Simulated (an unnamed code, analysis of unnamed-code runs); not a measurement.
# LiBr (Fm-3m): V_Br, q = +1

Aim: the structure, spin and electronic states of V_Br in LiBr (Fm-3m) with charge +1. The model is a cell of 32 host atoms with 1 Br taken out.

Calculated with the unnamed code; plane-wave PAW DFT, PBE; relaxation and single points of a defect supercell at fixed charge in a uniform background.

### 1. The starting structure

The cell holds 31 atoms: 16 Li and 15 Br. Its edges and angles: a = 9.542 Å, b = 9.542 Å, c = 9.542 Å, α = 109.5°, β = 109.5°, γ = 109.5°. It derives from LiBr (space group Fm-3m). Nearest the centre at fractional (0.500, 0.500, 0.500): Li6 at 2.75 Å, Li7 at 2.75 Å, Li12 at 2.75 Å, Li10 at 2.75 Å, Li16 at 2.75 Å, Li15 at 2.75 Å, Br29 at 3.90 Å, Br18 at 3.90 Å. The cell carries charge +1.

Screening for the image-charge correction: ε∞ = 3.56, ε0 = 12.63, from a response run on this crystal (DFPT, PBEsol) at that run's own cell.

The cell's shortest repeat is 9.5 Å.

### 2. Relaxation, PBE

Random displacements of about 0.05 Å break the site symmetry at the start, so that the relaxation can reach a distorted minimum if there is one. Forces are taken at the zone centre alone. The cell holds 1 electron fewer than the neutral one, with a uniform background that keeps it neutral on the whole.

The input, qp1.relax_smeared/input.yaml:

```yaml
crystal:
  lattice:
    - [-5.50888044, 5.50888044, 5.50888044]
    - [5.50888044, -5.50888044, 5.50888044]
    - [5.50888044, 5.50888044, -5.50888044]
  atoms:
    - { symbol: Li, position: [0.0, 0.0, 0.0] }
    - { symbol: Li, position: [0.0, 0.25, 0.75] }
    - { symbol: Li, position: [0.0, 0.5, 0.5] }
    - { symbol: Li, position: [0.0, 0.75, 0.25] }
    - { symbol: Li, position: [0.25, 0.0, 0.75] }
    - { symbol: Li, position: [0.25, 0.25, 0.5] }
    - { symbol: Li, position: [0.25, 0.5, 0.25] }
    - { symbol: Li, position: [0.25, 0.75, 0.0] }
    - { symbol: Li, position: [0.5, 0.0, 0.5] }
    - { symbol: Li, position: [0.5, 0.25, 0.25] }
    - { symbol: Li, position: [0.5, 0.5, 0.0] }
    - { symbol: Li, position: [0.5, 0.75, 0.75] }
    - { symbol: Li, position: [0.75, 0.0, 0.25] }
    - { symbol: Li, position: [0.75, 0.25, 0.0] }
    - { symbol: Li, position: [0.75, 0.5, 0.75] }
    - { symbol: Li, position: [0.75, 0.75, 0.5] }
    - { symbol: Br, position: [0.0, 0.0, 0.5] }
    - { symbol: Br, position: [0.0, 0.25, 0.25] }
    - { symbol: Br, position: [0.0, 0.5, 0.0] }
    - { symbol: Br, position: [0.0, 0.75, 0.75] }
    - { symbol: Br, position: [0.25, 0.0, 0.25] }
    - { symbol: Br, position: [0.25, 0.25, 0.0] }
    - { symbol: Br, position: [0.25, 0.5, 0.75] }
    - { symbol: Br, position: [0.25, 0.75, 0.5] }
    - { symbol: Br, position: [0.5, 0.0, 0.0] }
    - { symbol: Br, position: [0.5, 0.25, 0.75] }
    - { symbol: Br, position: [0.5, 0.5, 0.5] }
    - { symbol: Br, position: [0.5, 0.75, 0.25] }
    - { symbol: Br, position: [0.75, 0.0, 0.75] }
    - { symbol: Br, position: [0.75, 0.25, 0.5] }
    - { symbol: Br, position: [0.75, 0.5, 0.25] }
    - { symbol: Br, position: [0.75, 0.75, 0.0] }
  supercell: [1, 1, 1]
  defects: [{ vacancy: 26 }]
total_charge: 1
basis:
  ecutwfc: 420
  xc_grid: 2
hamiltonian:
  xc: pbe
kpoints:
  mp_grid: { grid: [1, 1, 1] }
scf:
  occupations: { method: fermi_dirac, width: 0.01 }
  max_iter: 80
output:
  forces: true
  charged_corrections: { epsilon: 3.56, static_epsilon: 12.63 }
relax:
  f_tol: 0.01
  max_steps: 80
  random_displacement: { amplitude: 0.05, seed: 7 }
checkpoint:
  write: "../qp1.relax_smeared.run"
  compress: false
  write_wavefunctions: true
  write_every: 100000
```

The run is started by

```sh
> dft run input.yaml --threads 4 --pin off --max-ram 7536MiB --backend cpu --events-out ev --progress --plain --runs-dir out
```

Numbers of over 12 decimals in the logs are rounded to 6 here.

The log of the run:

```text
[... repeated set-up lines and file paths are left out, and long positions are rounded to six places ...]
Engine: dft, x86_64-unknown-linux-gnu
Pseudopotentials: kind: paw
Pseudopotential: Li, paw, valence charge 3, recommended cutoff 420 eV (normal), Li.paw
Pseudopotential: Br, paw, valence charge 7, recommended cutoff 420 eV (normal), Br.paw
Functional definition: PBE
  parameter kappa = 0.804
  parameter beta = 0.066725
  exchange = pbe_x(kappa = kappa, mu = beta*pi^2/3)
  correlation = pbe_c(beta = beta)
Crystal: 31 atoms, lattice volume = 668.729 Å³
Basis set: ecut = 420 eV, 13067 PW (Γ), exchange–correlation on 128×128×128 points (8 copies of the dense FFT grid, shifted against one another)
Bands: 107, of which v1, the nominal top of the filled ones, is band 76 counted from 1 (75 counted from 0)
Symmetry: 1 space group operations
k-points: 1
Non-local potential: Li, projectors of the file, l = 0: 3, l = 1: 2, l = 2: 1
Non-local potential: Br, projectors of the file, l = 0: 2, l = 1: 2, l = 2: 2
PAW form: soft (Blöchl's): semilocal exchange-correlation on the pseudo side does not see the compensation charge
PAW one-centre angular grid: Li, 110 points (default); XC on 64 Gauss nodes
PAW one-centre angular grid: Br, 110 points (default); XC on 64 Gauss nodes
Initial density: superposition of atomic densities (neutral atoms scaled as one to the charged cell's electrons: chi_scale 0, normalization atom), corrected by the library's trained network
Initial wavefunctions: pseudopotential atomic-orbital guess
Functional: x = pbe(κ = 0.804, μ = 0.219515), c = pbe(β = 0.066725)
SCF iter   1: F=—  HF=-45072.848467 eV  |F-HF|=—  |Δ(HF+E_count)|=         —  Δρ=4.30e-3  dr2=4.06e-1  ethr=1.77e-3  ⟨swp⟩=10.0  Hψ=588  notcnv=0  defer=20
preconditioner: auto → Resta (q_TF=auto, 2.131 Å⁻¹)  ε∞=2.9  [insulator: Δε(μ)=3.517 eV  Ē_g=11.551 eV  σ=0.010 eV  W_gap=1.00  n_scr=86 (ndim 8)  ℏωp=15.7 eV  f_vac=0.000  D(μ)=0.00/eV (n_scr^D=0)  ε∞_Penn≈2.9]
SCF iter   2: F=—  HF=-45072.761894 eV  |F-HF|=—  |Δ(HF+E_count)|=   8.66e-2  Δρ=2.17e-3  dr2=1.17e-1  ethr=2.67e-4  ⟨swp⟩=2.0  Hψ=132  notcnv=0  defer=23
SCF iter   3: F=—  HF=-45072.752720 eV  |F-HF|=—  |Δ(HF+E_count)|=   9.17e-3  Δρ=6.10e-4  dr2=1.07e-2  ethr=7.70e-5  ⟨swp⟩=3.0  Hψ=136  notcnv=0  defer=23
SCF iter   4: F=—  HF=-45072.764535 eV  |F-HF|=—  |Δ(HF+E_count)|=   1.18e-2  Δρ=1.47e-4  dr2=3.71e-4  ethr=7.06e-6  ⟨swp⟩=4.0  Hψ=147  notcnv=0  defer=23
SCF iter   5: F=—  HF=-45072.766563 eV  |F-HF|=—  |Δ(HF+E_count)|=   2.03e-3  Δρ=3.62e-5  dr2=1.57e-5  ethr=2.44e-7  ⟨swp⟩=3.0  Hψ=162  notcnv=0  defer=23
SCF iter   6: F=-45072.766598 eV  HF=-45072.766597 eV  |F-HF|=1.22e-6  |Δ(HF+E_count)|=   3.39e-5  Δρ=7.18e-6  dr2=6.78e-7  ethr=1.64e-9  ⟨swp⟩=5.0  Hψ=355  notcnv=0
SCF 1 converged in 6 iterations: F = -45072.766598 eV  dr2 = 6.78e-7
  greatest PAW one-centre occupation: 1.000 electrons in one spin orbital (limit 2), on the Li atom at site 15 (counted from 0), in its partial waves of l = 0
relax step   1: F+E_penalty+E_count = -45072.76659789 eV  Δ(F+E_penalty+E_count) = +0.000e0 eV  max|allowed force component| = 7.155e-1 eV/Å  Δτ_max = 0.0000 Å  (6 SCF iters, dr2 threshold 2.50e-6 eV, accepted)
[... the SCF cycles and remarks between the steps are left out from here to the last step ...]
relax step   2: F+E_penalty+E_count = -45073.47149851 eV  Δ(F+E_penalty+E_count) = -7.049e-1 eV  max|allowed force component| = 2.318e-1 eV/Å  Δτ_max = 0.1950 Å  (6 SCF iters, dr2 threshold 3.20e-5 eV, accepted)
relax step   3: F+E_penalty+E_count = -45073.54021855 eV  Δ(F+E_penalty+E_count) = -6.872e-2 eV  max|allowed force component| = 1.923e-2 eV/Å  Δτ_max = 0.1056 Å  (5 SCF iters, dr2 threshold 3.36e-6 eV, accepted)
SCF iter   1: F=—  HF=-45073.540666 eV  |F-HF|=—  |Δ(HF+E_count)|=         —  Δρ=6.09e-4  dr2=1.76e-3  ethr=1.49e-5  ⟨swp⟩=6.0  Hψ=278  notcnv=0  defer=26
SCF iter   2: F=—  HF=-45073.540719 eV  |F-HF|=—  |Δ(HF+E_count)|=   5.33e-5  Δρ=3.22e-4  dr2=4.80e-4  ethr=1.16e-6  ⟨swp⟩=1.0  Hψ=124  notcnv=0  defer=26
SCF iter   3: F=—  HF=-45073.540780 eV  |F-HF|=—  |Δ(HF+E_count)|=   6.03e-5  Δρ=2.88e-5  dr2=7.22e-6  ethr=3.16e-7  ⟨swp⟩=3.0  Hψ=164  notcnv=0  defer=26
SCF iter   4: F=—  HF=-45073.541405 eV  |F-HF|=—  |Δ(HF+E_count)|=   6.25e-4  Δρ=8.42e-6  dr2=3.67e-7  ethr=4.75e-9  ⟨swp⟩=3.0  Hψ=188  notcnv=0  defer=26
SCF iter   5: F=-45073.541405 eV  HF=-45073.541405 eV  |F-HF|=8.62e-9  |Δ(HF+E_count)|=   5.16e-7  Δρ=1.35e-6  dr2=1.81e-8  ethr=6.58e-11  ⟨swp⟩=4.0  Hψ=308  notcnv=0
SCF 4 converged in 5 iterations: F = -45073.541405 eV  dr2 = 1.81e-8
relax step   4: F+E_penalty+E_count = -45073.54140536 eV  Δ(F+E_penalty+E_count) = -1.187e-3 eV  max|allowed force component| = 1.365e-3 eV/Å  Δτ_max = 0.0184 Å  (5 SCF iters, accepted)
NSCF: frozen V_eff on 1 k-points
the band table was solved once a step of the walk had ended and its energy, with any forces and stress, was formed, with the checks that follow a solve (671 applications of the Hamiltonian). They found nothing against the state; [...]
SCF converged after 5 iterations
Free energy (F): -45073.541405 eV
Harris-Foulkes:  -45073.541405 eV  (|F-HF|=8.62e-9)
Internal energy: -45073.541405 eV  (E = F + TS)
E sigma→0 (E₀):  -45073.541405 eV
Fermi energy:    3.838244 eV
--- Per-component energies (eV) ---
  E_band       = -1671.088635
  E_kinetic    = 2347.709352
  E_local      = -5233.214692  (includes V_loc(G=0)·N_el)
  E_nonlocal   = 521.118845
  E_hartree    = 1424.764321
  E_xc         = -4142.312447
  E_vxc        = -1778.652991  (∫ρ·V_xc dr)
  E_paw        = -34034.985778  (= ΣΔE_a)
  E_vpaw       = -377.577743  (= ΣTr[D̂ρ^β])
  E_aug_tail   = 0.000160  (compensation charges beyond the density's cutoff)
  E_ewald      = -5956.621166
  E_smearing   = -0.000000  (= −TS)
  E_closure    = -0.000000  (closes the sum)
  E_deformation_potential = 10.109323  (in the stress; not in F)
  Σ components = -45073.541405   (vs F -45073.541405, Δ=0.00e0)
--- Forces (eV/Å), atoms counted from 1 ---
  atom   1  Li    -0.00111765    -0.00032761    -0.00084149
  atom   2  Li     0.00049845    -0.00033234    -0.00030644
  atom   3  Li     0.00078099    -0.00038637     0.00040145
  atom   4  Li    -0.00001734    -0.00071665    -0.00028964
  atom   5  Li     0.00065249    -0.00032986    -0.00057652
  atom   6  Li    -0.00061155    -0.00068711    -0.00012711
  atom   7  Li     0.00032825    -0.00002921    -0.00020088
  atom   8  Li    -0.00031479    -0.00048267    -0.00114178
  atom   9  Li     0.00050767    -0.00019190    -0.00084106
  atom  10  Li     0.00049537     0.00025736    -0.00002436
  atom  11  Li    -0.00023747    -0.00001692    -0.00002718
  atom  12  Li    -0.00023995     0.00136525     0.00099518
  atom  13  Li     0.00000400    -0.00035775    -0.00018558
  atom  14  Li    -0.00018438    -0.00001677    -0.00018940
  atom  15  Li     0.00072732    -0.00045399     0.00040030
  atom  16  Li     0.00037971    -0.00026818    -0.00059640
  atom  17  Br    -0.00014988     0.00043163     0.00034660
  atom  18  Br    -0.00011819     0.00026824     0.00017209
  atom  19  Br    -0.00042784     0.00008377     0.00043844
  atom  20  Br    -0.00002238    -0.00014324    -0.00026783
  atom  21  Br    -0.00026409     0.00029849     0.00050606
  atom  22  Br    -0.00077816    -0.00013475    -0.00011381
  atom  23  Br    -0.00012917     0.00006907     0.00075930
  atom  24  Br     0.00036215     0.00023152     0.00024439
  atom  25  Br     0.00014834     0.00027448     0.00035856
  atom  26  Br     0.00018259    -0.00006205     0.00076166
  atom  27  Br    -0.00002413     0.00034803     0.00003838
  atom  28  Br    -0.00051935    -0.00002624    -0.00028042
  atom  29  Br    -0.00028466     0.00060482     0.00069742
  atom  30  Br    -0.00003030     0.00023941    -0.00009964
  atom  31  Br     0.00040453     0.00050919     0.00000243
  max |Σ_I F_I| component: 1.77e-5 eV/Å
--- Charged-cell corrections in eV (Makov–Payne, q = +1.000 e, ε = 12.630) ---
  F (periodic)     = -45073.541405  (uncorrected; the corrections below are reported, never added to it)
  E_corr1          = +0.188293  (monopole, q²α_M/2εL)
  F Makov-Payne    = -45073.353112  (F + E_corr1; no measured alignment; for a localised charge, not one spread in a band: unchecked)
  no potential alignment in this run, which stands beside a crystal: run the host's input off dft write-host-input, and read the two finished runs by dft place-levels (neither reads a slab, a wire or a sheet, whose cell leaves a vacuum)
--- Band table (eV) ---
  k-point 0: bands = ["-42.8177", "-42.8175", "-42.8175", "-42.8173", [... 99 left out ...] "10.4987", "10.4988", "10.5168", "10.5741"]
--- Relaxed structure (4 steps of the walk, 4 accepted, 0 SCFs on fresh bases) ---
  F+E_penalty+E_count = -45073.54140536 eV   max|allowed force component| = 1.365e-3 eV/Å
  atoms:
    - { symbol: Li, position: [-0.001328, 5.005965692450273e-5, 0.000183] }
    - { symbol: Li, position: [-0.001376, 0.249837, 0.750099] }
    - { symbol: Li, position: [-0.001464, 0.499751, 0.500042] }
    - { symbol: Li, position: [-0.001327, 0.749892, 0.250050] }
    - { symbol: Li, position: [0.248706, -0.000228, 0.749941] }
    - { symbol: Li, position: [0.226283, 0.227560, 0.500297] }
    - { symbol: Li, position: [0.226229, 0.499842, 0.227568] }
    - { symbol: Li, position: [0.248751, 0.750117, 0.000259] }
    - { symbol: Li, position: [0.498762, -7.838110994687992e-5, 0.500051] }
    - { symbol: Li, position: [0.498541, 0.227476, 0.227590] }
    - { symbol: Li, position: [0.498664, 0.499957, 0.000118] }
    - { symbol: Li, position: [0.498313, 0.772149, 0.772292] }
    - { symbol: Li, position: [0.748655, -0.000196, 0.249958] }
    - { symbol: Li, position: [0.748665, 0.249944, 0.000128] }
    - { symbol: Li, position: [0.771004, 0.499791, 0.772389] }
    - { symbol: Li, position: [0.771137, 0.772301, 0.500166] }
    - { symbol: Br, position: [-0.001452, -0.000148, 0.500019] }
    - { symbol: Br, position: [0.006801, 0.253976, 0.254229] }
    - { symbol: Br, position: [-0.001441, 0.499901, 0.000102] }
    - { symbol: Br, position: [-0.009621, 0.745798, 0.745934] }
    - { symbol: Br, position: [0.252656, 0.008177, 0.254246] }
    - { symbol: Br, position: [0.252807, 0.254156, 0.008554] }
    - { symbol: Br, position: [0.252604, 0.499763, 0.745906] }
    - { symbol: Br, position: [0.252780, 0.745587, 0.500003] }
    - { symbol: Br, position: [0.498540, -0.000160, 3.0552753689239154e-5] }
    - { symbol: Br, position: [0.498492, 0.253907, 0.745926] }
    - { symbol: Br, position: [0.498631, 0.745800, 0.254209] }
    - { symbol: Br, position: [0.744491, -0.008343, 0.745931] }
    - { symbol: Br, position: [0.744268, 0.254075, 0.500031] }
    - { symbol: Br, position: [0.744438, 0.499922, 0.254227] }
    - { symbol: Br, position: [0.744266, 0.745585, -0.008515] }
```

It took 3.3 s on 4 threads of Intel Xeon 6975P-C (Granite Rapids), shared host; peak memory 0.68 GiB.

Step by step:

```csv
step,energy less that of the first step (eV),largest force component (eV/Å)
1,0.0000,0.7155
2,-0.7049,0.2318
3,-0.7736,0.0192
4,-0.7748,0.0014
```

The atoms that moved most (Å, from the sites as typed, ahead of the random displacement, the mean shift of all atoms taken out):

```csv
atom,dx,dy,dz,length
Li16,0.000,0.001,0.247,0.247
Li6,0.001,0.001,-0.247,0.247
Li7,-0.001,-0.247,0.001,0.247
Li10,-0.247,-0.001,0.000,0.247
Li15,-0.001,0.247,0.000,0.247
Li12,0.247,-0.002,-0.001,0.247
Br31,-0.047,-0.047,0.000,0.067
Br29,0.047,-0.047,-0.001,0.066
```

The relaxed structure:

```xyz
31
Lattice="-5.5089 5.5089 5.5089 5.5089 -5.5089 5.5089 5.5089 5.5089 -5.5089" Properties=species:S:1:pos:R:3 pbc="T T T"
Li    0.0086   -0.0066   -0.0080
Li    5.5161    2.7483   -2.7635
Li    5.5158   -0.0065   -0.0097
Li    5.5159   -2.7609    2.7463
Li    2.7600    5.5027   -2.7625
Li    2.7631    2.7490   -0.2559
Li    2.7610   -0.2537    2.7462
Li    2.7634   -2.7605    5.5012
Li    0.0067    5.5028   -0.0075
Li   -0.2395    2.7470    2.7458
Li    0.0078   -0.0065    5.5006
Li    5.7630    2.7459    2.7444
Li   -2.7483    5.5023    2.7462
Li   -2.7467    2.7481    5.5005
Li    2.7609    5.7491    2.7457
Li    2.7618    2.7489    5.7473
Br    2.7617    2.7474   -2.7634
Br    2.7622    0.0389    0.0361
Br    2.7624   -2.7613    2.7454
Br    8.2708   -0.0523   -0.0537
Br    0.0538    2.7474    0.0363
Br    0.0546    0.0397    2.7457
Br    5.4707    2.7475    0.0356
Br    5.4693    0.0396    2.7454
Br   -2.7471    2.7474    2.7453
Br    2.7618    5.4566    0.0357
Br    2.7620    0.0388    5.4550
Br   -0.0380    8.2565   -0.0539
Br    0.0542    5.4550    2.7451
Br    0.0535    2.7475    5.4545
Br   -0.0396   -0.0542    8.2543
```

The largest force component ends at 0.0014 eV/Å, within the tolerance of 0.01 eV/Å. The energy fell by 0.77 eV, counted from the randomly displaced start.

The atoms nearest to the centre after the run:

```csv
atom,distance (Å)
Li16,2.993
Li10,2.994
Li15,2.995
Li7,3.008
Li12,3.009
Li6,3.010
Br29,3.819
Br30,3.819
Br20,3.820
Br22,3.829
Br31,3.829
Br27,3.830
Br28,3.830
Br21,3.832
Br26,3.833
Br24,3.839
```

(Part 1 of 2 ends here.)

[Logs are printed without paths, hosts, clocks, repeated set-up lines and the standing remarks that a program may print on its own settings, such as how far it seeks lower states.]

[Hosts, paths, dates, database ids (printed as entryN), source tags and the programs' standing remarks are cut or masked in the printed files.]

[A defect's name tells the site on which it was built; relaxed atoms can leave that site.]

[For some hosts the program warned that the k-mesh of the response run may be too coarse for force constants and the static dielectric constant; such warnings are not shown here.]
